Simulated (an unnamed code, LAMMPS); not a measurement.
# A frame of liquid Au from 1773 K, run at 300 K (130 atoms) in motion

Aim: follow a frame of liquid Au from 1773 K, run at 300 K (130 atoms) for a short time with forces from DFT, then look at structure and electrons in the last frame.

Main program and level: unnamed code; Kohn-Sham DFT, revPBE, PAW (set soft_2), plane waves.

This is a report of a sequence of runs, with most program output left out.

## 1. The structure

The cell holds 130 atoms: 130 Au. Its edges and angles: a = 13.598 Å, b = 13.598 Å, c = 13.598 Å, α = 90.0°, β = 90.0°, γ = 90.0°. 130 atoms (130 Au) placed at random at 16.9 g/cm³, melted at 2273 K for 20 ps at fixed volume with the EAM universal-3 functions (Foiles, Baskes and Daw, Phys. Rev. B 33, 7983 (1986)). Snapshot at the end of a hold of 20 ps at 1773 K and fixed volume.

Before any run, some limits are plain. The network of bonds at the start is that of the classical potential that made the cell. The cell was made at 1773 K but the dynamics is set to 300 K: the trajectory isn't one at 1773 K. The Brillouin zone is sampled at Γ only, in a cell whose shortest periodic width is 14 Å. The levels lack spin–orbit coupling, which is large for the heavy elements here.

## 2. The classical run that made the cell

A classical potential supplies the starting structure, since it reaches far longer times than DFT.

This step: classical MD, EAM universal-3 functions (Foiles, Baskes and Daw, Phys. Rev. B 33, 7983 (1986)) (LAMMPS 22 Jul 2025 - Update 4).

in.lmp

```
# melt-quench of Au130
units metal
atom_style atomic
boundary p p p
region box block 0 13.5983 0 13.5983 0 13.5983
create_box 1 box
mass 1 196.9666   # Au
create_atoms 1 random 130 16738 NULL overlap 1.93 maxtry 2000
pair_style eam
pair_coeff 1 1 Au_u3.eam
neigh_modify delay 0 every 1 check yes
thermo_style custom step time temp pe press density
thermo_modify norm yes
timestep 0.002
thermo 100
min_style cg
minimize 1e-4 1e-4 200 2000
reset_timestep 0
velocity all create 2273 16739 mom yes dist gaussian
fix lim all nve/limit 0.05
fix lan all langevin 2273 2273 0.2 16740 zero yes
thermo 500
run 1000 post no
unfix lim
unfix lan
thermo 1666
fix md all nvt temp 2273 2273 0.2
run 10000 post no
unfix md
thermo 1666
fix md all nvt temp 2273 1773 0.2
run 5000 post no
unfix md
compute msd all msd com yes
thermo 2500
fix md all nvt temp 1773 1773 0.2
run 10000 post no
print "== T1773: mean square displacement over the hold $(c_msd[4]:%.2f) A^2"
unfix md
uncompute msd
write_dump all custom T1773.dump id type xs ys zs modify sort id
```

Started as:

```console
$ lmp -in in.lmp -log none -nocite
```

## 3. Single point at the start

The forces at the start show how far the geometry lies from a minimum of this functional.

input.yaml

```yaml
crystal:
  lattice:
    - [13.5983, 0.0, 0.0]
    - [0.0, 13.5983, 0.0]
    - [0.0, 0.0, 13.5983]
  atoms:
    - { symbol: Au, position: [0.54628, 0.17392, 0.6792] }
    - { symbol: Au, position: [0.2471, 0.68817, 0.87847] }
    - { symbol: Au, position: [0.8913, 0.56993, 0.8234] }
    - { symbol: Au, position: [0.56004, 0.33982, 0.9584] }
    - { symbol: Au, position: [0.6163, 0.02984, 0.9459] }
    - { symbol: Au, position: [0.69853, 0.5622, 0.76715] }
    - { symbol: Au, position: [0.86129, 0.75276, 0.51123] }
    - { symbol: Au, position: [0.9957, 0.9177, 0.45966] }
    - { symbol: Au, position: [0.93137, 0.2165, 0.35697] }
    - { symbol: Au, position: [0.17858, 0.77643, 0.72304] }
    - { symbol: Au, position: [0.39482, 0.00946, 0.98973] }
    - { symbol: Au, position: [0.31275, 0.9205, 0.19973] }
    - { symbol: Au, position: [0.91263, 0.01275, 0.31944] }
    - { symbol: Au, position: [0.55001, 0.51759, 0.90222] }
    - { symbol: Au, position: [0.75457, 0.18335, 0.64464] }
    - { symbol: Au, position: [0.11331, 0.17385, 0.74458] }
    - { symbol: Au, position: [0.03988, 0.42464, 0.7062] }
    - { symbol: Au, position: [0.35796, 0.51535, 0.96322] }
    - { symbol: Au, position: [0.03469, 0.52039, 0.50727] }
    - { symbol: Au, position: [0.6885, 0.17219, 0.84799] }
    - { symbol: Au, position: [0.07694, 0.10586, 0.44022] }
    - { symbol: Au, position: [0.22254, 0.06679, 0.86284] }
    - { symbol: Au, position: [0.03326, 0.61549, 0.76539] }
    - { symbol: Au, position: [0.81519, 0.99866, 0.50234] }
    - { symbol: Au, position: [0.98105, 0.91172, 0.0394] }
    - { symbol: Au, position: [0.18159, 0.37792, 0.45161] }
    - { symbol: Au, position: [0.23486, 0.56832, 0.08319] }
    - { symbol: Au, position: [0.85172, 0.38333, 0.7415] }
    - { symbol: Au, position: [0.37212, 0.75068, 0.52594] }
    - { symbol: Au, position: [0.48583, 0.68396, 0.81871] }
    - { symbol: Au, position: [0.33475, 0.84716, 0.89508] }
    - { symbol: Au, position: [0.54128, 0.49032, 0.38376] }
    [... 92 atom lines left out ...]
    - { symbol: Au, position: [0.2294, 0.82756, 0.0774] }
    - { symbol: Au, position: [0.7725, 0.2196, 0.01005] }
    - { symbol: Au, position: [0.78826, 0.41977, 0.14895] }
    - { symbol: Au, position: [0.43242, 0.1084, 0.22998] }
    - { symbol: Au, position: [0.62166, 0.36279, 0.76109] }
    - { symbol: Au, position: [0.98933, 0.82693, 0.65604] }
kpoints:
  mp_grid: { grid: [1, 1, 1] }
hamiltonian:
  xc: revpbe
scf:
  occupations: { method: fermi_dirac, width: 0.1 }
output:
  forces: true
```

Started as:

```console
$ dft run input.yaml --threads 16 --pin off --max-ram 31232MiB --backend cpu --events-out ev --progress --plain --runs-dir out
```

It took 49 s on 16 threads of Arm Neoverse V2, shared host; peak memory 7.4 GiB.

Numbers from this run:

```
free energy            : -1710651.7014 eV
free energy per atom   : -13158.8592 eV/atom
SCF cycles             : 9
r.m.s. force component : 2.669 eV/Å
longest force          : 12.77 eV/Å
Fermi energy           : 17.24 eV
```

The r.m.s. force component of 2.7 eV/Å sets the starting point.

Neighbours are counted within 3.88 Å (Au-Au).

Length of the force by element and coordination:

```csv
element,coordination,atoms,mean length of the force (eV/Å),spread,least,most
Au,all,130,3.65,2.84,0.447,12.8
Au,10,7,2.93,1.77,0.663,5.90
Au,11,26,2.93,2.35,0.447,11.6
Au,12,42,3.95,2.81,0.461,10.8
Au,13,42,3.88,3.08,0.500,12.8
Au,14,12,3.78,3.31,0.806,11.5
Au,16,1,3.07,0,3.07,3.07
```

## 4. Dynamics started at 300 K

A Nosé–Hoover thermostat steers the temperature while disturbing the dynamics little. The time step is 2.0 fs.

Edit input.yaml of step 3 so:

```diff
@@ -15 +15,8 @@
   forces: true
+md:
+  timestep: 2.0
+  n_steps: 86
+  ensemble: nvt_nose_hoover
+  temperature: 300
+  initial_velocities: maxwell_boltzmann
+  seed: 5660
```

The job ended after 49 min (16 threads; peak memory 8.6 GiB).

The program notes that it switched symmetry off.

Rows from the run:

```csv
time (fs),T (K),potential (meV/atom),conserved (meV/atom)
0.0,300,0.0,0.00
12.0,789,-63.2,-0.18
22.0,1446,-153.5,-0.30
34.0,1844,-229.7,-0.30
46.0,1893,-265.6,-0.27
58.0,1736,-278.8,-0.25
68.0,1548,-282.2,-0.25
80.0,1332,-283.8,-0.25
92.0,1149,-285.0,-0.25
104.0,1001,-286.8,-0.25
114.0,910,-290.0,-0.25
126.0,845,-297.5,-0.25
138.0,818,-308.8,-0.26
150.0,808,-321.7,-0.27
160.0,796,-331.9,-0.27
172.0,771,-342.4,-0.27
```

Mean square displacement from the first frame to the last: Au 0.22 Å².

Mean square displacement, Au against time lag:

```csv
time lag (fs),"mean square displacement, Au (Å²)"
2.0,5.9e-5
4.0,2.4e-4
8.0,9.5e-4
12.0,0.00216
18.0,0.00491
22.0,0.00735
26.0,0.0103
30.0,0.0137
32.0,0.0155
36.0,0.0196
40.0,0.0240
46.0,0.0313
50.0,0.0367
54.0,0.0423
58.0,0.0481
60.0,0.0512
64.0,0.0574
68.0,0.0637
74.0,0.0736
78.0,0.0804
82.0,0.0872
86.0,0.0941
```

Over the second half of 172 fs the temperature averages 900 K, falling from about 1101 to 791 K (means over the first and last quarter of that half). The conserved energy stays within 0.31 meV/atom, peak to peak. The atoms reach a mean square displacement of 0.22 Å² at the end; the farthest move is 0.92 Å. The mean temperature of 900 K lies well off the 300 K of the input, so the thermostat hasn't yet brought the run to equilibrium. The count of bonds goes from 778 in the first frame to 781 in the last, by one set of cutoffs: 51 pairs passed out of them and 54 came within. The run spans 0.17 ps, too short for its means to be equilibrium values.

## 5. Distances and neighbours late in the run

The g(r) is a mean over the second half; what follows it is taken at the last frame.

Bonds before and after, by the cutoffs listed below:

```csv
pair,bonds before,bonds after,mean before (Å),mean after (Å),spread before (Å),spread after (Å)
Au-Au,778,781,3.067,3.060,0.390,0.337
```

Density 16.9 g/cm³, 19.34 Å³ an atom.

Mean of 16 frames. Pair distribution function in bins of 0.1 Å:

```csv
r (Å),total
2.25,0.00
2.35,0.02
2.45,0.18
2.55,0.99
2.65,2.46
2.75,3.26
2.85,3.31
2.95,2.28
3.05,1.57
3.15,1.41
3.25,1.10
3.35,0.92
3.45,0.89
3.55,0.60
3.65,0.73
3.75,0.52
3.85,0.58
3.95,0.62
4.05,0.62
4.15,0.61
4.25,0.67
4.35,0.74
4.45,0.75
4.55,0.85
4.65,0.95
4.75,0.99
4.85,1.14
4.95,1.34
5.05,1.26
5.15,1.31
5.25,1.34
5.35,1.34
5.45,1.28
5.55,1.18
5.65,1.08
5.75,1.01
5.85,0.98
5.95,0.89
6.05,0.77
6.15,0.73
6.25,0.83
6.35,0.83
6.45,0.88
6.55,0.89
```

Bonds by pair of elements; cutoffs follow the first minimum of g(r), held within bounds set by covalent radii, and pairs that aren't listed don't count as bonded:

```csv
pair A-B,cutoff (Å),bonds,mean length (Å),spread (Å),shortest (Å),B about A,A about B
Au-Au,3.83,781,3.06,0.337,2.50,12.0,12.0
```

How many atoms have how many bonded neighbours:

```csv
element,mean,10,11,12,13,14,15
Au,12.0,9,32,47,34,6,2
```

Bond length by coordination (bonds to H left out):

```csv
element,coordination,atoms,mean bond length (Å)
Au,10,9,2.96
Au,11,32,2.99
Au,12,47,3.05
Au,13,34,3.12
Au,14,6,3.17
Au,15,2,3.30
```

The first maximum of g(r) stands at about 2.8 Å. Counting bonds as in the table, 36 % of Au atoms have 12 bonded neighbours. Bonds at Au atoms with 10 neighbours average 2.96 Å, against 3.17 Å at those with 14.

## 6. Single point at the last frame

The last frame is solved again with fuller output, to read the electronic structure of a thermally displaced geometry.

input.yaml

```yaml
crystal:
  lattice:
    - [13.5983, 0.0, 0.0]
    - [0.0, 13.5983, 0.0]
    - [0.0, 0.0, 13.5983]
  atoms:
    - { symbol: Au, position: [0.55564, 0.17718, 0.66887] }
    - { symbol: Au, position: [0.22658, 0.6709, 0.91015] }
    - { symbol: Au, position: [0.85643, 0.53957, 0.83939] }
    - { symbol: Au, position: [0.53835, 0.33168, 0.96561] }
    - { symbol: Au, position: [0.63397, 0.05583, 0.9759] }
    - { symbol: Au, position: [0.66568, 0.53515, 0.74581] }
    - { symbol: Au, position: [0.86841, 0.75621, 0.52852] }
    - { symbol: Au, position: [0.99939, 0.91346, 0.47811] }
    - { symbol: Au, position: [0.93106, 0.22372, 0.38372] }
    - { symbol: Au, position: [0.18315, 0.79057, 0.72995] }
    - { symbol: Au, position: [0.39783, 0.02794, 0.00697] }
    - { symbol: Au, position: [0.30523, 0.9382, 0.18345] }
    - { symbol: Au, position: [0.89846, 0.02243, 0.31984] }
    - { symbol: Au, position: [0.56588, 0.53933, 0.93807] }
    - { symbol: Au, position: [0.74806, 0.21397, 0.62235] }
    - { symbol: Au, position: [0.12912, 0.15218, 0.7272] }
    - { symbol: Au, position: [0.02114, 0.42568, 0.67569] }
    - { symbol: Au, position: [0.36588, 0.52763, 0.93803] }
    - { symbol: Au, position: [0.02372, 0.49895, 0.47566] }
    - { symbol: Au, position: [0.69837, 0.17237, 0.81868] }
    - { symbol: Au, position: [0.07402, 0.09591, 0.40143] }
    - { symbol: Au, position: [0.24914, 0.07124, 0.87856] }
    - { symbol: Au, position: [0.04291, 0.62206, 0.75675] }
    - { symbol: Au, position: [0.81337, 0.97664, 0.55475] }
    - { symbol: Au, position: [0.95149, 0.93855, 0.0174] }
    - { symbol: Au, position: [0.20315, 0.39983, 0.46047] }
    - { symbol: Au, position: [0.2477, 0.56569, 0.10044] }
    - { symbol: Au, position: [0.83443, 0.36425, 0.7509] }
    - { symbol: Au, position: [0.37892, 0.75383, 0.56203] }
    - { symbol: Au, position: [0.49387, 0.70465, 0.84163] }
    - { symbol: Au, position: [0.33667, 0.85737, 0.89754] }
    - { symbol: Au, position: [0.56536, 0.45449, 0.35339] }
    [... 92 atom lines left out ...]
    - { symbol: Au, position: [0.21197, 0.81378, 0.05867] }
    - { symbol: Au, position: [0.76523, 0.22478, 0.01765] }
    - { symbol: Au, position: [0.78751, 0.40158, 0.11436] }
    - { symbol: Au, position: [0.39681, 0.11261, 0.23968] }
    - { symbol: Au, position: [0.62192, 0.3429, 0.7582] }
    - { symbol: Au, position: [0.99738, 0.82047, 0.66157] }
kpoints:
  mp_grid: { grid: [1, 1, 1] }
hamiltonian:
  xc: revpbe
scf:
  occupations: { method: fermi_dirac, width: 0.1 }
output:
  forces: true
  stress: true
  populations: true
  dos:
    method: { smearing: { sigma: 0.1 } }
    de: 0.1
    projected: { site_lists: { Au: [Au] } }
  eigenvalues: true
  write_density: true
  write_potential: true
  volumetric_format: npy
  elf: true
```

Run time: 96 s. Hardware: 16 threads; peak memory 7.9 GiB; 24 min of CPU time.

The run gave:

* free energy: -1710696.2108 eV
* free energy per atom: -13159.2016 eV/atom
* SCF cycles: 11
* pressure: 6.951 GPa
* r.m.s. force component: 0.6534 eV/Å
* longest force: 2.668 eV/Å
* Fermi energy: 17.17 eV
* levels partly filled by over 2 per cent: 20
* spilling of the projection: 0.00678

Neighbours are counted within 3.83 Å (Au-Au), the cutoffs taken from the dynamics.

Length of the force by element and coordination:

```csv
element,coordination,atoms,mean length of the force (eV/Å),spread,least,most
Au,all,130,1.01,0.501,0.224,2.67
Au,10,9,1.17,0.614,0.284,2.42
Au,11,32,1.06,0.591,0.229,2.67
Au,12,47,1.08,0.439,0.359,2.14
Au,13,34,0.830,0.408,0.224,1.90
Au,14,6,1.15,0.426,0.633,1.78
Au,15,2,0.902,0.535,0.367,1.44
```

Density of states as counts of states in windows of 1 eV (from the Fermi level), total and the larger projections:

```csv
from (eV),to (eV),total,Au d,Au s
-14,-9,0.0,0.0,0.0
-9,-8,2.2,0.1,2.1
-8,-7,22.3,3.4,18.7
-7,-6,75.3,45.7,29.1
-6,-5,226.5,200.2,25.1
-5,-4,279.7,261.5,15.4
-4,-3,266.7,251.3,11.5
-3,-2,296.2,284.0,9.0
-2,-1,200.1,188.9,9.3
-1,0,63.4,32.1,26.0
0,1,29.5,10.0,14.7
1,2,24.5,3.7,11.1
2,3,46.8,5.2,20.1
3,4,47.6,4.1,20.9
4,5,46.4,2.6,15.9
```

The stored curve holds about 1432 of the 2470 electrons; the rest, give or take the few that broadening carries across the Fermi level, lie in deeper levels below its range.

The levels nearest the highest filled one (over half full), pooled over k-points and spins:

```csv
level less the highest filled one (eV),occupation
-0.135,1.64
-0.125,1.61
-0.0667,1.39
-0.0484,1.31
-0.0323,1.23
0,1.08
0.0456,0.85
0.0614,0.774
0.0995,0.602
0.146,0.425
0.152,0.405
0.191,0.293
```

ELF in the ac plane at fractional y = 0.352, with atoms of Au within 0.2 Å of it. It is the smooth field of the valence electrons, not physical close to the nuclei.

Ten even steps from '0' (0.07) to '9' (0.70), each cell a mean:
```
21110000001111211357986422343222368975
22222100234542100246775323555322478975
34565311357765200023332222343211245543
46887521246764200000112322221122222212
35776321123332100000245765321246643101
23332222221111111111257997522479975211
33222356642112222111246776422478864212
44322579873223543211123333111234432123
33222478863235665321221110000112222112
12222234432124543222332100000124565321
11222222211012222222332210000246898631
01222234432124554222223321000136887531
00012356753247897521223332111113444210
00001346642236887421122222344311122211
10112222222223444211112224788632233432
11244422111222222222222225899742245543
12356542112332112343221123566421224432
11245432112332113454211011222110012222
42222222211211012333211222111110012344
74222467642111110111123454222332223678
64223799863234442100123454324665323577
32113578742357775211112232224665322344
11112344322357875222222111122333212221
11001111001234543235664211112221235542
```
Columns run along a (13.6 Å), rows up along c (13.6 Å). Atoms in or near the plane, at fractional coordinates: Au at (0.83, 0.75), Au at (0.39, 0.45), Au at (0.72, 0.36), Au at (0.92, 0.95), Au at (0.19, 0.13), Au at (0.87, 0.54), Au at (0.20, 0.67), Au at (0.62, 0.76).

Electrostatic potential energy in the ac plane at fractional y = 0.352, with atoms of Au within 0.2 Å of it. With pseudopotentials it is smooth inside the atoms' cores, unlike the true potential.

Ten even steps from '0' (-32 eV) to '9' (21 eV), each cell a mean:
```
99999999999999999840002798777899720005
89999999986678999962114898645899710004
86335899851026999998778999877999974458
72000589862137999999999889999999999999
84102799998789999999974224899853358999
98778999999999999999850001699510016999
88999753368999999999962003799620027999
77898400017987557999998778999976689998
88898510037985225899999999999999989999
99999876689997557898889999999997434799
99989999999999889999888999999972000389
99999986689986446899988889999983000489
99999842248861000589987789999998657899
99999863368972001599999998767899999999
99999988899997557899999986100379986679
99876789999999999999999984000169874468
99743479998889998767899997422589987689
99876789999889998656899999989999999999
78999888999999999888999999999999999865
26998532379999999999998767899888997300
26997100038987678999998656886335898410
79998310158841015899999888986324899866
99999877799840015899899999998778999999
99999999999986568874236899999999975568
```
Columns run along a (13.6 Å; values clipped at the 3rd and 97th percentile), rows up along c (13.6 Å). Atoms in or near the plane, at fractional coordinates: Au at (0.83, 0.75), Au at (0.39, 0.45), Au at (0.72, 0.36), Au at (0.92, 0.95), Au at (0.19, 0.13), Au at (0.87, 0.54), Au at (0.20, 0.67), Au at (0.62, 0.76).

Local excerpt of 12 atoms (numbers count through the whole input) about Au79, which has 11 bonded neighbours where the commonest count for Au is 12; x, y, z are measured from there.

```csv
atom,x,y,z,distance (Å),bonds,Fx,Fy,Fz (eV/Å)
Au79,0.00,0.00,0.00,0.00,11,1.54,1.59,0.35
Au11,-1.25,-1.94,-1.01,2.51,11,-0.83,-2.19,-0.76
Au128,-1.26,-0.79,2.16,2.62,12,-0.48,-1.15,0.11
Au74,1.99,1.61,0.98,2.74,11,-0.57,-0.10,0.73
Au4,0.67,2.19,-1.57,2.78,13,-0.28,0.17,-0.22
Au82,-2.72,0.37,-0.42,2.78,11,0.04,-0.42,0.03
Au73,-0.23,-0.14,-2.87,2.88,12,0.40,0.38,0.10
Au5,1.97,-1.56,-1.43,2.89,11,-1.06,0.76,-0.11
Au46,0.89,-2.78,0.59,2.98,12,-0.18,-0.37,0.52
Au107,-0.13,1.59,2.64,3.08,13,-0.12,0.38,0.29
Au39,-1.60,2.86,-0.11,3.28,11,0.62,0.01,0.36
Au72,2.06,-0.81,2.44,3.29,13,-0.39,-0.03,-0.82
```

The column of bonds counts only the pairs Au-Au within 3.83 Å; other neighbours, such as metal atoms beside each other in a compound, aren't counted, and periodic images can show an atom twice.

## 7. Outcome

| Item | Value |
| --- | --- |
| mean temperature, second half | 899.7 K |
| temperature swing, second half | 129.9 K |
| slope of the conserved energy against time, by least squares | -0.4297 meV/atom/ps |
| free energy per atom | -13159.2016 eV/atom |
| pressure | 6.951 GPa |
| r.m.s. force component | 0.6534 eV/Å |
| wall time of the 3 DFT runs | 51 min |

Over the second half of 172 fs the temperature averages 900 K, falling from about 1101 to 791 K (means over the first and last quarter of that half). The conserved energy stays within 0.31 meV/atom, peak to peak. The mean temperature of 900 K lies well off the 300 K of the input, so the thermostat hasn't yet brought the run to equilibrium. The count of bonds goes from 778 in the first frame to 781 in the last, by one set of cutoffs: 51 pairs passed out of them and 54 came within. The run spans 0.17 ps, too short for its means to be equilibrium values. Counting bonds as in the table, 36 % of Au atoms have 12 bonded neighbours. 20 levels are partly filled, by over 2 % (at Γ alone), as in a metal.

**Limits.** The starting topology of bonds comes from the classical model; in DFT 51 of its 778 bonded pairs passed out of the cutoffs and 54 came within them. The pressure of 7.0 GPa is that of one thermal frame at a volume set beforehand, without the kinetic term.

[Logs are printed without paths, hosts, clocks, repeated set-up lines and the standing remarks that a program may print on its own settings, such as how far it seeks lower states.]

[Hosts, paths, dates, database ids (printed as entryN), source tags and the programs' standing remarks are cut or masked in the printed files.]
